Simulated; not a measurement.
# Bi2Te3 (Tellurobismuthite): spin-orbit coupling beyond the local functionals

Wanted: gaps of Bi2Te3 (Tellurobismuthite) with and without spin-orbit coupling, with cost.

Main program and level: unnamed code; density functionals with and without spin-orbit coupling, plane waves, PAW.

**What was measured.**

- Gap 145 meV: indirect bulk gap, separation between bulk valence band and bulk conduction band from ARPES; ARPES (He I, 21.2 eV); 300 K; film (10 quintuple layer MBE film, air-exposed for 5 min so that the conduction band is occupied) on BaF2 (111) (“Intrinsic conduction through topological surface states of insulating Bi2Te3 epitaxial thin films”, 2014, arxiv:1410.1356).

- Gap 170 meV: fundamental gap, upper end of quoted experimental range; earlier experiments; bulk crystal (quoted in “Bulk Band Structure of Bi2Te3”, 2014, arxiv:1403.3050).

- Gap 175 ± 10 meV: direct gap in the mirror planes; Landau level spectroscopy, quoted from earlier work; film (quoted in “Electronic band structure of Sb2Te3”, 2023, arxiv:2312.07402).

- Gap 130 meV: fundamental gap, lower end of quoted experimental range; earlier experiments; bulk crystal (quoted in “Bulk Band Structure of Bi2Te3”, 2014, arxiv:1403.3050).

- Gap 0.14 eV: indirect optical gap from Tauc plot; FTIR optical absorption; 300 K; ceramic (individual Bi2Te3) (“Metavalently bonded tellurides: the essence of improved thermoelectric performance in elemental Te”, 2024, pmc:11014947).

This is a selection; 1 further report is not listed.

Most raw output is cut from this account.

### Step 1. Starting point

Symmetry: R-3m, No. 166, trigonal system. Conventional cell: a = 4.386 Å, b = 4.386 Å, c = 30.497 Å, α = 90.00°, β = 90.00°, γ = 120.00°. Bi has 6 Te at 3.07 to 3.25 Å nearest. Nearest to Te lie 6 Bi at 3.25 Å. Te has 3 Bi at 3.07 Å nearest. Farther neighbours and most contacts between anions are not listed.

Structure file:

```cif
data_structure
_symmetry_space_group_name_H-M 'P 1'
_symmetry_Int_Tables_number 1
_cell_length_a 10.4763
_cell_length_b 10.4763
_cell_length_c 10.4763
_cell_angle_alpha 24.166
_cell_angle_beta 24.166
_cell_angle_gamma 24.166
_cell_volume 169.36
loop_
_atom_site_label
_atom_site_type_symbol
_atom_site_fract_x
_atom_site_fract_y
_atom_site_fract_z
_atom_site_occupancy
Bi1 Bi 0.40000 0.40000 0.40000 1
Bi2 Bi 0.60000 0.60000 0.60000 1
Te3 Te 0.00000 0.00000 0.00000 1
Te4 Te 0.20950 0.20950 0.20950 1
Te5 Te 0.79050 0.79050 0.79050 1
```

The cell and positions come from the Crystallography Open Database and are kept as given unless a step says otherwise. Spin-orbit coupling is left out unless a step names it. The default PAW set here is soft_2. Its files were made with PBE.

### Step 2. HSE06, 4×4×4 mesh

This step: DFT, HSE06, plane waves, PAW.

The input, input.yaml:

```yaml
crystal:
  lattice:
    - [2.193, 1.2661291403, 10.1656666667]
    - [-2.193, 1.2661291403, 10.1656666667]
    - [0.0, -2.5322582807, 10.1656666667]
  atoms:
    - { symbol: Bi, position: [0.4, 0.4, 0.4] }
    - { symbol: Bi, position: [0.6, 0.6, 0.6] }
    - { symbol: Te, position: [0.0, 0.0, 0.0] }
    - { symbol: Te, position: [0.2095, 0.2095, 0.2095] }
    - { symbol: Te, position: [0.7905, 0.7905, 0.7905] }
kpoints:
  mp_grid: { grid: [4, 4, 4] }
  band_path:
    path:
      - [0.0, 0.0, 0.0]
      - [0.5, 0.5, 0.5]
      - [0.82299161, 0.17700839, 0.5]
      - [0.5, -0.17700839, 0.17700839]
      - [0.5, 0.0, 0.0]
      - [0.3385042, -0.3385042, 0.0]
      - [0.6614958, 0.0, 0.3385042]
      - [0.5, 0.0, 0.5]
    npoints: 1
hamiltonian:
  xc: hse06
scf:
  occupations: { method: fixed }
  n_extra_bands: 5
output:
  eigenvalues: true
```

On the command line:

```console
> dft run input.yaml --threads 3 --pin off --max-ram 92160MiB --backend cuda --events-out ev --progress --plain --runs-dir out --devices 1 --max-vram 13GiB
```

It took 46 s on 1 × NVIDIA H100 80GB HBM3 (shared by 6 runs) with 3 threads of AMD EPYC 7R13 (Zen 3), shared host; peak memory 1.9 GiB.

Numbers from this step:

| Property | Result |
| --- | --- |
| gap | 0.6414 eV |
| valence top at | Γ |
| conduction bottom at | Γ |
| least direct gap | 0.6414 eV |
| exact-exchange fraction | 0.25 |

The gap is direct, at Γ.

### Step 3. HSE06+SOC, 4×4×4 mesh

The many-body steps leave out spin-orbit coupling, so its effect is taken from a two-component run, with twice the bands.

This step: DFT, HSE06 with spin-orbit coupling, plane waves, PAW.

Edit input.yaml of step 2 so:

```diff
@@ -27,5 +27,12 @@
 scf:
-  occupations: { method: fixed }
-  n_extra_bands: 5
+  occupations: { method: fermi_dirac, width: 0.02 }
+  n_extra_bands: 10
+magnetization:
+  noncollinear: true
+  spin_orbit: true
 output:
   eigenvalues: true
+  write_density: true
+  write_potential: true
+  elf: true
+  volumetric_format: npy
```

The job ended after 3.9 min (1 × NVIDIA H100 80GB HBM3 (shared by 6 runs) with 3 threads; peak memory 3.2 GiB; 7.4 min of CPU time).

This step gave:

```
gap                     : 0.3054 eV
valence top at          : k = (0.250, 0.250, -0.500)
conduction bottom at    : k = (0.250, 0.250, 0.250)
least direct gap        : 0.4465 eV
exact-exchange fraction : 0.25
```

The gap stands −0.34 eV against HSE06, and the valence top moves to (0.250, 0.250, -0.500), and the conduction bottom moves to (0.250, 0.250, 0.250).

### Step 4. Together

Times are wall times on 1 × NVIDIA H100 80GB HBM3 (shared by 6 runs) with 3 threads of AMD EPYC 7R13 (Zen 3), shared host, good to a factor of about two.

| level | gap (eV) | with coupling (eV) | change (eV) | time | with coupling |
| --- | --- | --- | --- | --- | --- |
| HSE06 | 0.64 | 0.31 | −0.34 | 46 s | 3.9 min |

### Step 5. Summary of results

```yaml
hse06: 0.64 eV
hse06_soc: 0.31 eV
```

Spin-orbit coupling changes the gap by −0.34 eV and the least direct gap by −0.19 eV. With so narrow a gap beside heavy atoms the bands may invert, and the change is then no simple shift. Against experiment, by HSE06+SOC: the gap of 0.31 eV lies +0.16 eV from the measured 145 meV (indirect, 300 K, on BaF2 (111), 2014); the gap of 0.31 eV lies +0.14 eV from the measured 170 meV (kind not stated, quoted 2014); the direct gap of 0.45 eV lies +0.27 eV from the measured 175 ± 10 meV (direct, quoted 2023); the gap of 0.31 eV lies +0.18 eV from the measured 130 meV (kind not stated, quoted 2014); the gap of 0.31 eV lies +0.17 eV from the measured 0.14 eV (indirect, 300 K, 2024). An exciton line or allowed optical edge lies below the quasiparticle gap by the binding energy; a forbidden edge can push the onset above it. The lattice is static and excitons are left out.

[Paths, hosts, dates, memory and timing lines, banners, echoed tables and standing remarks are left out of the program output.]

[Logs are printed without paths, hosts, clocks, repeated set-up lines and the standing remarks that a program may print on its own settings, such as how far it seeks lower states.]

[Runs of the session that timed out or met a known fault of the program may be left out.]

[Cells called generated may have been cut or substituted from an entry of the Crystallography Open Database or the Materials Project.]

[Hosts, paths, dates, database ids (printed as entryN), source tags and the programs' standing remarks are cut or masked in the printed files.]
